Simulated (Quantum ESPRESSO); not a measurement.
# Angle-resolved view of the (110) face of CsCl-type AlRu (12-atom slab), part 3 of 5

How far below the vacuum do the levels of the (110) face of CsCl-type AlRu (12-atom slab) lie, and where along the normal do they sit?

Quantum ESPRESSO 7.5; DFT, PBEsol, plane waves, ultrasoft GBRV pseudopotentials, scalar-relativistic.

So far: The structure; Relaxing the atoms; Self-consistent run; Planar potential and vacuum level.

**5. Projected DOS and spectra**

projwfc.x splits the states by atom and shell, which the spectra need, since each shell has its own cross section.

Contents of projwfc.in:

```
&projwfc
  prefix = 'pes'
  outdir = './tmp'
  filpdos = 'pes'
  ngauss = 0
  degauss = 0.01102
  DeltaE = 0.05
  Emin = -24.73
  Emax = 17.27
/
```

On the command line:

```console
$ OMP_NUM_THREADS=1 mpirun -n 4 projwfc.x -in projwfc.in > projwfc.out
```

Output:

```text
[banner, memory and clock lines left out]
Program PROJWFC v.7.5 starts

          URL

     ./tmp/pes.save/

     IMPORTANT: XC functional enforced from input :
     Exchange-correlation= PBESOL
                           (   1   4  10   8   0   0   0)
     Any further DFT definition will be discarded
     Please, verify this is what you really want

     negative rho (up, down):  4.375E-01 0.000E+00

     Gaussian broadening (read from input): ngauss,degauss=   0    0.011020

     Calling projwave ....
     one sub-group per band group will be used

     linear algebra parallelized on   4 procs

  Problem Sizes
  natomwfc =          102
  nx       =           51
  nbnd     =           68
  nkstot   =           42
  npwx     =         2474
  nkb      =          162

     Atomic states used for projection
     (read from pseudopotential files):

     state #   1: atom   1 (Al ), wfc  1 (l=0 m= 1)
     state #   2: atom   1 (Al ), wfc  2 (l=1 m= 1)
     state #   3: atom   1 (Al ), wfc  2 (l=1 m= 2)
     state #   4: atom   1 (Al ), wfc  2 (l=1 m= 3)
     state #   5: atom   2 (Ru ), wfc  1 (l=0 m= 1)
     state #   6: atom   2 (Ru ), wfc  2 (l=1 m= 1)
     state #   7: atom   2 (Ru ), wfc  2 (l=1 m= 2)
     state #   8: atom   2 (Ru ), wfc  2 (l=1 m= 3)
     state #   9: atom   2 (Ru ), wfc  3 (l=2 m= 1)
     state #  10: atom   2 (Ru ), wfc  3 (l=2 m= 2)
     state #  11: atom   2 (Ru ), wfc  3 (l=2 m= 3)
     state #  12: atom   2 (Ru ), wfc  3 (l=2 m= 4)
     state #  13: atom   2 (Ru ), wfc  3 (l=2 m= 5)
     state #  14: atom   2 (Ru ), wfc  4 (l=0 m= 1)
     state #  15: atom   2 (Ru ), wfc  5 (l=1 m= 1)
     state #  16: atom   2 (Ru ), wfc  5 (l=1 m= 2)
     state #  17: atom   2 (Ru ), wfc  5 (l=1 m= 3)
     state #  18: atom   3 (Al ), wfc  1 (l=0 m= 1)
     state #  19: atom   3 (Al ), wfc  2 (l=1 m= 1)
     state #  20: atom   3 (Al ), wfc  2 (l=1 m= 2)
     state #  21: atom   3 (Al ), wfc  2 (l=1 m= 3)
     state #  22: atom   4 (Ru ), wfc  1 (l=0 m= 1)
     state #  23: atom   4 (Ru ), wfc  2 (l=1 m= 1)
     state #  24: atom   4 (Ru ), wfc  2 (l=1 m= 2)
[...]
state #  35: atom   5 (Al ), wfc  1 (l=0 m= 1)
     state #  36: atom   5 (Al ), wfc  2 (l=1 m= 1)
     state #  37: atom   5 (Al ), wfc  2 (l=1 m= 2)
     state #  38: atom   5 (Al ), wfc  2 (l=1 m= 3)
[...]
state #  52: atom   7 (Al ), wfc  1 (l=0 m= 1)
     state #  53: atom   7 (Al ), wfc  2 (l=1 m= 1)
     state #  54: atom   7 (Al ), wfc  2 (l=1 m= 2)
     state #  55: atom   7 (Al ), wfc  2 (l=1 m= 3)
[...]
state #  69: atom   9 (Al ), wfc  1 (l=0 m= 1)
     state #  70: atom   9 (Al ), wfc  2 (l=1 m= 1)
     state #  71: atom   9 (Al ), wfc  2 (l=1 m= 2)
     state #  72: atom   9 (Al ), wfc  2 (l=1 m= 3)
[...]
state #  86: atom  11 (Al ), wfc  1 (l=0 m= 1)
     state #  87: atom  11 (Al ), wfc  2 (l=1 m= 1)
     state #  88: atom  11 (Al ), wfc  2 (l=1 m= 2)
     state #  89: atom  11 (Al ), wfc  2 (l=1 m= 3)
[...]
state #  95: atom  12 (Ru ), wfc  3 (l=2 m= 2)
     state #  96: atom  12 (Ru ), wfc  3 (l=2 m= 3)
     state #  97: atom  12 (Ru ), wfc  3 (l=2 m= 4)
     state #  98: atom  12 (Ru ), wfc  3 (l=2 m= 5)
     state #  99: atom  12 (Ru ), wfc  4 (l=0 m= 1)
     state # 100: atom  12 (Ru ), wfc  5 (l=1 m= 1)
     state # 101: atom  12 (Ru ), wfc  5 (l=1 m= 2)
     state # 102: atom  12 (Ru ), wfc  5 (l=1 m= 3)

 k =   0.0000000000  0.0000000000  0.0000000000
==== e(   1) =   -66.54288 eV ====
     psi = 0.444*[#  22]+0.444*[#  73]+0.025*[#  39]+0.025*[#  56]+0.007*[#   2]
          +0.007*[#  87]+0.005*[#  18]+0.005*[#  69]+0.005*[#  35]+0.005*[#  52]
          +0.004*[#  36]+0.004*[#  53]+0.003*[#   1]+0.003*[#  86]+0.002*[#  15]
          +0.002*[# 100]+0.002*[#   5]+0.002*[#  90]
    |psi|^2 = 1.000
==== e(   2) =   -66.54228 eV ====
     psi = 0.449*[#  22]+0.449*[#  73]+0.016*[#  36]+0.016*[#  53]+0.011*[#  39]
          +0.011*[#  56]+0.007*[#   2]+0.007*[#  87]+0.006*[#  49]+0.006*[#  66]
          +0.003*[#  18]+0.003*[#  69]+0.002*[#   1]+0.002*[#  86]+0.002*[#  15]
          +0.002*[# 100]+0.002*[#  31]+0.002*[#  82]+0.001*[#   5]+0.001*[#  90]

    |psi|^2 = 1.000
==== e(   3) =   -66.50383 eV ====
     psi = 0.434*[#  39]+0.434*[#  56]+0.025*[#  22]+0.025*[#  73]+0.012*[#  36]
          +0.012*[#  53]+0.011*[#  19]+0.011*[#  70]+0.005*[#  35]+0.005*[#  52]
          +0.004*[#  32]+0.004*[#  83]+0.004*[#  49]+0.004*[#  66]+0.001*[#  31]
          +0.001*[#  82]+0.001*[#  18]+0.001*[#  48]+0.001*[#  65]+0.001*[#  69]

    |psi|^2 = 1.000
==== e(   4) =   -66.48877 eV ====
     psi = 0.464*[#  39]+0.464*[#  56]+0.015*[#  22]+0.015*[#  73]+0.007*[#  19]
          +0.007*[#  70]+0.006*[#  36]+0.006*[#  53]+0.003*[#  48]+0.003*[#  65]
          +0.002*[#  32]+0.002*[#  83]+0.002*[#  49]+0.002*[#  66]
    |psi|^2 = 1.000
==== e(   5) =   -66.40006 eV ====
     psi = 0.475*[#   5]+0.475*[#  90]+0.011*[#  19]+0.011*[#  70]+0.004*[#   1]
          +0.004*[#  32]+0.004*[#  83]+0.004*[#  86]+0.002*[#  22]+0.002*[#  73]
          +0.001*[#  18]+0.001*[#  69]
    |psi|^2 = 1.000
==== e(   6) =   -66.40005 eV ====
     psi = 0.476*[#   5]+0.476*[#  90]+0.010*[#  19]+0.010*[#  70]+0.004*[#   1]
          +0.004*[#  86]+0.003*[#  32]+0.003*[#  83]+0.002*[#  22]+0.002*[#  73]
          +0.002*[#  18]+0.002*[#  69]
    |psi|^2 = 1.000
==== e(   7) =   -36.68148 eV ====
     psi = 0.272*[#  25]+0.272*[#  76]+0.201*[#  42]+0.201*[#  59]+0.010*[#   8]
          +0.010*[#  93]+0.008*[#  21]+0.008*[#  72]+0.007*[#  38]+0.007*[#  55]

    |psi|^2 = 1.000
==== e(   8) =   -36.67574 eV ====
     psi = 0.239*[#  40]+0.239*[#  57]+0.233*[#  23]+0.233*[#  74]+0.012*[#   6]
          +0.012*[#  91]+0.009*[#  36]+0.009*[#  53]+0.005*[#  19]+0.005*[#  70]
          +0.001*[#   2]+0.001*[#  87]
    |psi|^2 = 1.000
==== e(   9) =   -36.65887 eV ====
     psi = 0.404*[#  25]+0.404*[#  76]+0.064*[#  42]+0.064*[#  59]+0.018*[#   8]
          +0.018*[#  93]+0.011*[#  21]+0.011*[#  72]+0.002*[#  38]+0.002*[#  55]

    |psi|^2 = 1.000
==== e(  10) =   -36.65113 eV ====
     psi = 0.385*[#  23]+0.385*[#  74]+0.074*[#  40]+0.074*[#  57]+0.027*[#   6]
          +0.027*[#  91]+0.005*[#  19]+0.005*[#  70]+0.002*[#   2]+0.002*[#  87]
          +0.002*[#  36]+0.002*[#  53]+0.002*[#  35]+0.002*[#  52]
    |psi|^2 = 1.000
==== e(  11) =   -36.58563 eV ====
     psi = 0.243*[#  40]+0.243*[#  57]+0.208*[#  23]+0.208*[#  74]+0.039*[#   6]
          +0.039*[#  91]+0.003*[#  35]+0.003*[#  52]+0.002*[#   2]+0.002*[#  87]
          +0.002*[#  36]+0.002*[#  53]+0.001*[#  18]+0.001*[#  69]
    |psi|^2 = 1.000
==== e(  12) =   -36.58071 eV ====
[...]
+0.022*[#  57]+0.001*[#  19]+0.001*[#  70]
[...]
+0.010*[#  67]
[...]
+0.001*[#  17]+0.001*[# 102]
[...]
+0.001*[#  17]+0.001*[# 102]
[...]
+0.005*[#  75]+0.002*[#   3]+0.002*[#  88]
[...]
+0.005*[#  75]+0.002*[#   3]+0.002*[#  88]
[...]
+0.001*[#  91]
[...]
+0.002*[#  87]
[...]
+0.001*[#  22]+0.001*[#  73]
[...]
+0.004*[#  34]+0.004*[#  85]+0.003*[#  21]+0.003*[#  72]
[...]
+0.003*[#  69]+0.001*[#  32]+0.001*[#  83]
[...]
+0.001*[# 100]
[...]
+0.004*[#   1]+0.004*[#  86]+0.002*[#   9]+0.002*[#  94]
[...]
+0.014*[#  17]+0.014*[# 102]+0.013*[#   4]+0.013*[#  89]
[...]
+0.001*[#  52]
[...]
+0.001*[#  77]+0.002*[#  86]+0.002*[# 100]
[...]
+0.015*[#  89]+0.014*[#  17]+0.014*[# 102]
[...]
+0.007*[# 102]+0.003*[#  25]+0.003*[#  76]
[...]
+0.001*[#  17]+0.001*[# 102]
[...]
+0.001*[#  52]
[...]
+0.001*[#  23]+0.001*[#  74]
[...]
+0.039*[#  98]
[...]
+0.003*[#  50]+0.003*[#  67]+0.002*[#  16]+0.002*[# 101]
[...]
+0.001*[#  35]+0.001*[#  52]
[...]
+0.066*[#  64]
[...]
+0.001*[#  12]+0.001*[#  97]
[...]
+0.002*[#  84]+0.001*[#  16]+0.001*[# 101]
[...]
+0.091*[#  81]
[...]
+0.001*[#  83]
[...]
+0.003*[#  37]+0.003*[#  54]
[...]
+0.015*[#  81]
[...]
+0.040*[#  64]
[...]
+0.001*[#  84]
[...]
+0.002*[#  99]+0.001*[#   2]+0.001*[#  87]
[...]
+0.002*[#  93]+0.001*[#  38]+0.001*[#  55]
[...]
+0.001*[#  25]+0.001*[#  76]
[...]
+0.092*[#  98]
[...]
+0.133*[#  78]+0.003*[#   3]+0.003*[#  88]
[...]
+0.003*[#  68]+0.001*[#  11]+0.001*[#  96]
[...]
+0.001*[#  59]+0.001*[#  93]
[...]
+0.032*[#  96]+0.020*[#  34]+0.020*[#  85]
[...]
k =   0.0000000000  0.0707106562  0.0000000000
[...]
+0.002*[#  83]
[...]
+0.002*[#  22]+0.002*[#  73]+0.001*[#  18]+0.001*[#  69]
[...]
+0.002*[#  22]+0.002*[#  73]+0.001*[#  18]+0.001*[#  69]
[...]
+0.004*[#  57]
[...]
+0.001*[#  42]+0.001*[#  59]+0.001*[#  34]+0.001*[#  85]
[...]
+0.002*[#  22]+0.002*[#  73]+0.001*[#  26]+0.001*[#  77]
[...]
+0.001*[#  48]+0.001*[#  52]+0.001*[#  65]+0.001*[#  82]
[...]
+0.002*[#  26]+0.002*[#  35]+0.002*[#  52]+0.002*[#  77]
[...]
+0.001*[#  42]+0.001*[#  59]+0.001*[#  46]+0.001*[#  63]
[...]
+0.012*[#  37]+0.012*[#  54]+0.002*[#   3]+0.002*[#  88]
[...]
+0.002*[#  38]+0.002*[#  55]+0.001*[#  51]+0.001*[#  68]
[...]
k =   0.0000000000  0.1414213124  0.0000000000
[...]
+0.004*[#  81]+0.001*[#  16]+0.001*[# 101]
[...]
+0.001*[#  62]+0.001*[#  38]+0.001*[#  55]
[...]
+0.002*[#  87]+0.001*[#  32]+0.001*[#  83]
[...]
+0.001*[#  50]+0.001*[#  67]+0.002*[#  88]
[...]
+0.002*[#  52]+0.001*[#  39]+0.001*[#  56]
[...]
+0.004*[#  69]
[...]
+0.001*[#   4]+0.001*[#  89]+0.001*[#  21]
[...]
k =   0.0000000000  0.2121319686  0.0000000000
[...]
+0.002*[#  66]+0.002*[#  51]+0.002*[#  68]
[...]
+0.004*[#
[... cut ...]
]+0.003*[#  20]+0.003*[#  71]+0.001*[#  34]+0.001*[#  85]

[...]
+0.001*[#  15]+0.001*[# 100]
[...]
+0.002*[#  34]+0.002*[#  85]+0.001*[#  15]+0.001*[# 100]
[...]
+0.002*[#  17]+0.002*[# 102]+0.001*[#  32]+0.001*[#  83]
[...]
+0.002*[#  83]
[...]
+0.001*[#  41]+0.001*[#  58]
[...]
+0.002*[#   2]+0.002*[#  87]+0.001*[#   7]+0.001*[#  92]
[...]
+0.001*[#  92]
[...]
+0.001*[#  75]
[...]
+0.001*[#  19]+0.001*[#  70]
[...]
+0.001*[#  90]
[...]
+0.001*[#  57]
[...]
+0.002*[# 100]+0.001*[#  42]+0.001*[#  59]+0.001*[#  31]
[...]
+0.001*[#  50]+0.001*[#  67]
[...]
+0.001*[#  43]+0.001*[#  60]+0.001*[#  40]+0.001*[#  57]
[...]
+0.001*[#  74]
[...]
+0.001*[#  31]+0.001*[#  82]
[...]
==== e(  41) =     2.98385 eV ====
     psi = 0.128*[#  27]+0.128*[#  78]+0.121*[#  44]+0.121*[#  61]+0.090*[#  10]
[...]
+0.001*[#  75]
    |psi|^2 = 0.993
==== e(  42) =     3.10780 eV ====
     psi = 0.297*[#  45]+0.297*[#  62]+0.040*[#   9]+0.040*[#  94]+0.024*[#  43]
[...]
+0.002*[#  15]+0.002*[# 100]
    |psi|^2 = 0.993
==== e(  43) =     3.21954 eV ====
     psi = 0.206*[#  28]+0.206*[#  79]+0.152*[#  11]+0.152*[#  96]+0.020*[#  37]
[...]
+0.001*[#  39]+0.001*[#  56]
    |psi|^2 = 0.991
==== e(  44) =     3.46181 eV ====
     psi = 0.173*[#  45]+0.173*[#  62]+0.063*[#  11]+0.063*[#  96]+0.042*[#  12]
[...]
+0.002*[# 102]+0.001*[#  49]+0.001*[#  66]
    |psi|^2 = 0.992
==== e(  45) =     3.62733 eV ====
     psi = 0.153*[#  30]+0.153*[#  81]+0.109*[#  44]+0.109*[#  61]+0.080*[#  10]
[...]
+0.001*[#  36]+0.001*[#  53]
    |psi|^2 = 0.989
==== e(  46) =     3.70164 eV ====
     psi = 0.134*[#  27]+0.134*[#  78]+0.122*[#  10]+0.122*[#  95]+0.087*[#  13]
[...]
+0.002*[#  38]+0.002*[#  55]+0.001*[#  21]+0.001*[#  72]
    |psi|^2 = 0.989
==== e(  47) =     4.07175 eV ====
     psi = 0.282*[#  11]+0.282*[#  96]+0.030*[#  29]+0.030*[#  80]+0.030*[#  46]
[...]
+0.013*[#  83]+0.011*[#  31]+0.011*[#  82]+0.009*[#  51]+0.009*[#  68]
          +0.007*[#   3]+0.007*[#  88]+0.006*[#  26]+0.006*[#  77]+0.005*[#  20]
          +0.005*[#  71]+0.005*[#  49]+0.005*[#  66]+0.003*[#   9]+0.003*[#  94]
          +0.002*[#  15]+0.002*[# 100]+0.001*[#  12]+0.001*[#  97]
    |psi|^2 = 0.992
==== e(  48) =     4.22785 eV ====
     psi = 0.111*[#  13]+0.111*[#  98]+0.092*[#  10]+0.092*[#  95]+0.062*[#  33]
          +0.062*[#  84]+0.052*[#   4]+0.052*[#  89]+0.050*[#  16]+0.050*[# 101]
          +0.029*[#  21]+0.029*[#  72]+0.021*[#  36]+0.021*[#  53]+0.020*[#  30]
          +0.020*[#  81]+0.015*[#  44]+0.015*[#  61]+0.013*[#  50]+0.013*[#  67]
          +0.009*[#  27]+0.009*[#  78]+0.006*[#  38]+0.006*[#  55]+0.005*[#   1]
          +0.005*[#  86]+0.004*[#   2]+0.004*[#  87]+0.003*[#  24]+0.003*[#  75]
          +0.002*[#   7]+0.002*[#  92]+0.001*[#  47]+0.001*[#  64]
    |psi|^2 = 0.992
==== e(  49) =
```

Elapsed: 4.7 s, on 4 MPI ranks of Arm Neoverse V1, shared host.

This step gave:

```
zero of energy                                 : Fermi level
share of occupied states in no projected shell : 0.0078 of the occupied states in the window
DOS at the Fermi level                         : 11.19 states/eV/cell
```

The DOS has structure finer than the step of the table below, so its rows give means over 0.5 eV, whole bins alone (the curve runs from -11.4 to 3.03 eV). Peaks (eV: height): total -5.77: 6.93, -3.47: 13.8, -0.77: 19.8, 2.43: 7.2; Ru 4d -3.37: 9.37, -0.77: 16.7, 2.43: 4.61; Al 3p -3.77: 2.99, -1.67: 1.68, 2.53: 1.27; Ru 5p -5.67: 1.61, -1.67: 1.19, -0.77: 1.34, 0.13: 1.15; Al 3s -5.97: 1.91.

DOS against E, zero at the Fermi level; means over each step; values in states/eV/cell:

| E (eV) | total | Ru 4d | Al 3p | Ru 5p | Al 3s | Ru 5s |
| --- | --- | --- | --- | --- | --- | --- |
| -10.5 | 0 | 0 | 0 | 0 | 0 | 0 |
| -10.0 | 0.00343 | 0 | 1.5e-4 | 1.9e-4 | 0.00136 | 0.00171 |
| -9.5 | 0.290 | 2.2e-4 | 0.0226 | 0.0277 | 0.105 | 0.133 |
| -9.0 | 0.670 | 0.00249 | 0.0942 | 0.118 | 0.202 | 0.250 |
| -8.5 | 1.03 | 0.00958 | 0.186 | 0.239 | 0.268 | 0.319 |
| -8.0 | 1.22 | 0.0256 | 0.250 | 0.336 | 0.286 | 0.315 |
| -7.5 | 1.79 | 0.0668 | 0.389 | 0.538 | 0.392 | 0.394 |
| -7.0 | 1.98 | 0.140 | 0.426 | 0.636 | 0.424 | 0.347 |
| -6.5 | 3.09 | 0.409 | 0.591 | 0.985 | 0.692 | 0.404 |
| -6.0 | 6.06 | 1.95 | 0.688 | 1.46 | 1.63 | 0.311 |
| -5.5 | 5.72 | 2.13 | 0.758 | 1.22 | 1.43 | 0.169 |
| -5.0 | 2.93 | 1.29 | 0.702 | 0.343 | 0.437 | 0.148 |
| -4.5 | 3.11 | 1.26 | 0.968 | 0.411 | 0.164 | 0.290 |
| -4.0 | 7.43 | 3.76 | 2.18 | 0.714 | 0.188 | 0.555 |
| -3.5 | 12.3 | 7.85 | 2.61 | 0.990 | 0.171 | 0.547 |
| -3.0 | 10.0 | 7.31 | 1.62 | 0.731 | 0.0624 | 0.173 |
| -2.5 | 8.84 | 6.55 | 1.26 | 0.703 | 0.103 | 0.148 |
| -2.0 | 11.9 | 9.14 | 1.30 | 0.982 | 0.143 | 0.249 |
| -1.5 | 15.2 | 12.2 | 1.51 | 1.04 | 0.108 | 0.230 |
| -1.0 | 17.3 | 14.4 | 1.26 | 1.07 | 0.0717 | 0.316 |
| -0.5 | 15.5 | 13.1 | 0.823 | 1.17 | 0.0462 | 0.220 |
| 0.0 | 10.8 | 8.87 | 0.646 | 1.02 | 0.0292 | 0.127 |
| 0.5 | 5.04 | 3.18 | 0.618 | 0.990 | 0.0346 | 0.166 |
| 1.0 | 3.52 | 2.01 | 0.464 | 0.820 | 0.0333 | 0.156 |
| 1.5 | 3.25 | 1.87 | 0.462 | 0.728 | 0.0313 | 0.136 |
| 2.0 | 3.59 | 2.21 | 0.554 | 0.647 | 0.0484 | 0.110 |
| 2.5 | 6.41 | 3.93 | 1.17 | 0.874 | 0.127 | 0.275 |

This run's widths, added to any smearing of the DOS itself: Gaussian 0.15 eV, Lorentzian 0.05 eV plus 0.05 an eV of depth. The intensity by binding energy, zero at the Fermi level; values in % of the maximum within 13 eV:

| binding energy (eV) | 21.2 eV | 150 eV | 1486.7 eV | 2150 eV | 5950 eV |
| --- | --- | --- | --- | --- | --- |
| -1.0 | 0.934 | 1.03 | 0.943 | 0.948 | 0.990 |
| -0.5 | 1.82 | 1.94 | 1.83 | 1.83 | 1.88 |
| 0.0 | 31.4 | 31.5 | 31.1 | 31.0 | 30.7 |
| 0.5 | 83.2 | 82.5 | 82.9 | 82.8 | 82.2 |
| 1.0 | 90.3 | 91.7 | 90.4 | 90.4 | 90.4 |
| 1.5 | 77.0 | 81.1 | 77.1 | 77.1 | 77.1 |
| 2.0 | 58.7 | 64.3 | 58.5 | 58.6 | 59.8 |
| 2.5 | 43.4 | 49.4 | 43.4 | 43.4 | 44.1 |
| 3.0 | 45.9 | 52.3 | 46.5 | 46.6 | 47.5 |
| 3.5 | 46.4 | 57.9 | 48.0 | 48.5 | 53.1 |
| 4.0 | 24.3 | 35.8 | 25.8 | 26.3 | 31.9 |
| 4.5 | 10.7 | 18.2 | 11.8 | 12.2 | 16.2 |
| 5.0 | 10.1 | 19.0 | 11.3 | 11.9 | 16.1 |
| 5.5 | 13.8 | 29.0 | 16.2 | 17.3 | 25.5 |
| 6.0 | 12.2 | 27.6 | 15.0 | 16.4 | 26.3 |
| 6.5 | 4.76 | 15.0 | 6.60 | 7.57 | 15.3 |
| 7.0 | 2.36 | 9.79 | 3.71 | 4.45 | 10.6 |
| 7.5 | 1.49 | 7.92 | 2.72 | 3.39 | 9.17 |
| 8.0 | 0.965 | 5.93 | 1.96 | 2.51 | 7.28 |
| 8.5 | 0.682 | 4.74 | 1.55 | 2.03 | 6.24 |
| 9.0 | 0.479 | 3.38 | 1.15 | 1.51 | 4.74 |
| 9.5 | 0.317 | 1.89 | 0.697 | 0.901 | 2.73 |
| 10.0 | 0.208 | 0.781 | 0.337 | 0.405 | 1.01 |
| 10.5 | 0.162 | 0.466 | 0.226 | 0.259 | 0.551 |
| 11.0 | 0.135 | 0.339 | 0.176 | 0.197 | 0.382 |

Maxima picked by a test of local sharpness, so broad peaks and shoulders can be missing; peaks within 0.45 eV of a curve's cut are left out. Valence peaks, by row:

| photon energy (eV) | binding energy (eV) | height (% of the maximum within 13 eV) | main shell | its share (%) |
| --- | --- | --- | --- | --- |
| 21.2 | 5.699 | 14.37 | Ru 4d | 88.99 |
| 21.2 | 3.349 | 49.3 | Ru 4d | 98.63 |
| 21.2 | 2.899 | 46.39 | Ru 4d | 98.94 |
| 21.2 | 0.799 | 100 | Ru 4d | 99.34 |
| 150 | 5.749 | 30.9 | Al 3s | 46.04 |
| 150 | 3.399 | 59.63 | Ru 4d | 72.75 |
| 150 | 0.799 | 100 | Ru 4d | 90.92 |
| 1487 | 5.749 | 17.2 | Ru 4d | 74.21 |
| 1487 | 3.399 | 50.69 | Ru 4d | 96.17 |
| 1487 | 2.899 | 46.81 | Ru 4d | 97.65 |
| 1487 | 0.799 | 100 | Ru 4d | 98.5 |
| 2150 | 5.749 | 18.57 | Ru 4d | 68.41 |
| 2150 | 3.399 | 51.12 | Ru 4d | 94.92 |
| 2150 | 2.899 | 46.88 | Ru 4d | 96.95 |
| 2150 | 0.799 | 100 | Ru 4d | 97.91 |
| 5950 | 5.799 | 28.47 | Ru 4d | 41.86 |
| 5950 | 3.399 | 54.92 | Ru 4d | 83.82 |
| 5950 | 0.799 | 100 | Ru 4d | 92.72 |

[end of part 3 of 5]

[Logs are printed without paths, hosts, clocks, repeated set-up lines and the standing remarks that a program may print on its own settings, such as how far it seeks lower states.]

[Hosts, paths, dates, database ids (printed as entryN), source tags and the programs' standing remarks are cut or masked in the printed files.]

[Maps of the electrostatic potential energy from the unnamed code leave out the sawtooth potential of an applied field or a dipole correction, so their vacuum need not be flat; work functions include it.]
